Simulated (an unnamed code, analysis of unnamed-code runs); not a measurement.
# V_Cl in AlClO (Pmmn): charge-transition levels and formation energies

Wanted: the transition levels of a vacancy in AlClO (Pmmn), from a cell of 96 host atoms with 1 Cl taken out.

Program: the unnamed code. Level of theory: place-levels on PBEsol runs: charge-transition levels and formation energies with image-charge correction and potential alignment at the atomic sites. Results are calculated unless marked as measured.

### Step 1. The structure

The cell holds 95 atoms: 32 Al, 31 Cl and 32 O. Its edges and angles: a = 9.610 Å, b = 9.610 Å, c = 16.575 Å, α = 90.0°, β = 90.0°, γ = 81.6°. It derives from AlClO (space group Pmmn). Nearest the centre at fractional (0.500, 0.500, 0.349): Al26 at 2.30 Å, Al49 at 2.30 Å, O94 at 2.89 Å, Cl30 at 3.14 Å, Cl54 at 3.14 Å, O57 at 3.20 Å, O80 at 3.20 Å, O34 at 3.20 Å.

The host's dielectric constants go in as inputs: (3.43, 2.94, 3.12) for the electrons alone, (9.45, 5.08, 4.65) with the ions, computed on the host (DFPT, PBEsol, on the LDA cell), and a cell off the functional's own equilibrium shifts the ionic part.

The cell's shortest repeat is 9.6 Å.

### Step 2. What was run first

A transition level is the Fermi level at which two charge states cost the same, so each charge needs its own total energy, at its own relaxed structure.

Each atom starts 0.08 Å or so off its site in a random direction: a symmetric start keeps its symmetry, and would miss off-centre moves and Jahn–Teller distortions. Forces are taken at the zone centre alone. The cell holds 1 electron fewer than the neutral one, with a uniform background that keeps it neutral on the whole.

The sampling was tested on the host first: at the k-points planned (1x1x1 Gamma-centred) its energy lies 0.003 eV an atom from the dense-mesh value, under the bound of 0.02 eV set for this test; that bounds the host's error, not the defect's.

One state's input; the others differ in charge, spin, start and seed, and in occupations where the table says so.

qp1.relax_smeared/input.yaml reads:

```yaml
crystal:
  lattice:
    - [3.13885122, 3.63786706, 0.0]
    - [-3.13885122, 3.63786706, 0.0]
    - [0.0, 0.0, 8.28747699]
  atoms:
    - { symbol: Al, position: [0.25, 0.75, 0.90070797] }
    - { symbol: Al, position: [0.75, 0.25, 0.90070797] }
    - { symbol: Al, position: [0.25, 0.25, 0.09929203] }
    - { symbol: Al, position: [0.75, 0.75, 0.09929203] }
    - { symbol: Cl, position: [0.0, 0.0, 0.69836152] }
    - { symbol: Cl, position: [0.5, 0.5, 0.69836152] }
    - { symbol: Cl, position: [0.0, 0.5, 0.30163848] }
    - { symbol: Cl, position: [0.5, 0.0, 0.30163848] }
    - { symbol: O, position: [0.0, 0.5, 0.95323127] }
    - { symbol: O, position: [0.5, 0.0, 0.95323127] }
    - { symbol: O, position: [0.0, 0.0, 0.04676873] }
    - { symbol: O, position: [0.5, 0.5, 0.04676873] }
  supercell: [2, 2, 2]
  defects: [{ vacancy: 76 }]
total_charge: 1
basis:
  ecutwfc: 420
  xc_grid: 2
hamiltonian:
  xc: pbesol
kpoints:
  mp_grid: { grid: [1, 1, 1] }
scf:
  occupations: { method: fermi_dirac, width: 0.01 }
  max_iter: 80
output:
  forces: true
  charged_corrections: { epsilon: [3.43, 2.94, 3.12], static_epsilon: [9.45, 5.08, 4.65] }
relax:
  f_tol: 0.01
  max_steps: 80
  random_displacement: { amplitude: 0.08, seed: 7 }
checkpoint:
  write: "../qp1.relax_smeared.run"
  compress: false
  write_wavefunctions: true
  write_every: 100000
```

The run is started by

```sh
$ dft run input.yaml --threads 4 --pin off --max-ram 7536MiB --backend cpu --events-out ev --progress --plain --runs-dir out
```

The run of this state that the levels use, under PBEsol:

qp1.point/input.yaml reads:

```yaml
crystal:
  checkpoint: "../qp1.relax_smeared.run"
  host: checkpoint
total_charge: 1
basis:
  ecutwfc: 420
  xc_grid: 2
hamiltonian:
  xc: pbesol
kpoints:
  mp_grid: { grid: [1, 1, 1] }
scf:
  occupations: { method: fermi_dirac, width: 0.01 }
  max_iter: 80
output:
  forces: true
  eigenvalues: true
  charged_corrections:
    epsilon: [3.43, 2.94, 3.12]
    static_epsilon: [9.45, 5.08, 4.65]
    defect_position: [0.5, 0.5, 0.349181]
  eigenstates: { localisation: true }
  populations: true
  band_densities: [{ bands: [v1, v1] }, { bands: [c1, c1] }]
  write_density: true
  write_potential: true
  volumetric_format: npy
  elf: true
checkpoint:
  read: "../qp1.relax_smeared.run"
  write: "../qp1.point.run"
  compress: false
  write_wavefunctions: false
  write_every: 100000
```

The run is started by

```sh
$ dft run input.yaml --threads 4 --pin off --max-ram 7536MiB --backend cpu --events-out ev --progress --plain --runs-dir out
```

Relaxations under PBEsol at the zone centre alone; times on 4 threads of Arm Neoverse V1, shared host:

| charge | moment (μB) | occupations | outcome | steps | largest displacement against the far atoms (Å) | time |
| --- | --- | --- | --- | --- | --- | --- |
| +1 | 0 | fermi-dirac | converged | 12 | 0.21 | 2.5 min |
| 0 | 1 | fermi-dirac | converged | 6 | 0.12 | 2.5 min |

Single points under PBEsol at the zone centre alone; times on 4 threads of Arm Neoverse V1, shared host:

| charge | moment (μB) | occupations | outcome | time |
| --- | --- | --- | --- | --- |
| +1 | 0 | fermi-dirac | converged | 13 s |
| 0 | 1 | fermi-dirac | converged | 36 s |

Distances (Å) from the ideal centre to the nearest atoms after relaxation with PBEsol:

| charge | moment (μB) | 1. | 2. | 3. | 4. | 5. | 6. |
| --- | --- | --- | --- | --- | --- | --- | --- |
| 0 | 1 | Al 2.27 | Al 2.28 | O 2.99 | Cl 3.01 | Cl 3.03 | O 3.20 |
| +1 | 0 | Al 2.50 | Al 2.51 | O 2.68 | Cl 2.95 | Cl 2.97 | O 3.19 |

### Step 3. Levels against the band edges, PBEsol

A charged cell interacts with its images and the background, and its potential has another zero than the host's. place-levels removes the first by a point-charge model, screened by the static dielectric constant since the ions have relaxed around the charge, and the second by comparing potentials at atoms far from the defect.

The host is a run of the defect-free crystal in the same cutoffs, grids and k-points, so that basis and sampling errors cancel in part in the differences. Its band edges come from a run of the primitive cell that searches the zone for them. The host is run in a cell of 12 atoms on a matching mesh. Chemical potentials are energies per atom of Cl (Cl2 molecule), run with the same functional and cutoff.

levels.point.yaml reads:

```yaml
host:
  run: host.point.run
  levels_from: { run: edges.point.run }
states: [qp1.point.run, q0_M1.point.run]
geometry_from:
  qp1.point.run: qp1.relax_smeared.run
  q0_M1.point.run: q0_M1.relax_smeared.run
  host.point.run: host.relax.run
chemical_potentials:
  Cl:
    energy: -1060.711994
    dataset: "<sha256 of the dataset>"
epsilon: [3.43, 2.94, 3.12]
static_epsilon: [9.45, 5.08, 4.65]
vertical:
  - { from: qp1.point.run, to: qp1.point_neutral.run }
```

The run is started by

```sh
$ dft place-levels levels.point.yaml -- --threads 4 --pin off --max-ram 7536MiB
```

It took 0.28 s on 4 threads of Arm Neoverse V1, shared host.

Before running: what should come out for the gap of the host?

Of the charges placed (0 and +1), the lowest changes at 3.43 eV (+1/0) above the valence top, in a gap of 5.65 eV. Charges above +1 and below 0 were not placed, so these runs say nothing of levels that involve them. States placed: +1 at 0 μB; 0 at 1 μB. Other spin states or structures, where not listed, weren't placed.

* gap of the host: 5.65 eV (PBEsol)
* lowest of the charges placed, just above the valence top (0.02 eV): +1
* lowest of the charges placed, just below the conduction bottom (0.02 eV): 0
* lowest formation energy at mid-gap of the charges run, elemental references: 3.38 eV

The program doubts the alignment of potentials for at least one state, a sign that the cell is small. What this leaves open: sampling at the zone centre alone can move energies of charged and open-shell states by tenths of an eV or more in cells of this size; PBEsol makes the gap too small and tends to spread out bound carriers; where a gas molecule sets a chemical potential or the host's formation energy, its binding is uncorrected.

[Logs are printed without paths, hosts, clocks, repeated set-up lines and the standing remarks that a program may print on its own settings, such as how far it seeks lower states.]

[Hosts, paths, dates, database ids (printed as entryN), source tags and the programs' standing remarks are cut or masked in the printed files.]

[Where a table of states has a column of steps, it counts the stored structures, which are thinned; the runs took as many ionic steps or more.]

[A defect's name tells the site on which it was built; relaxed atoms can leave that site.]

[For some hosts the program warned that the k-mesh of the response run may be too coarse for force constants and the static dielectric constant; such warnings are not shown here.]
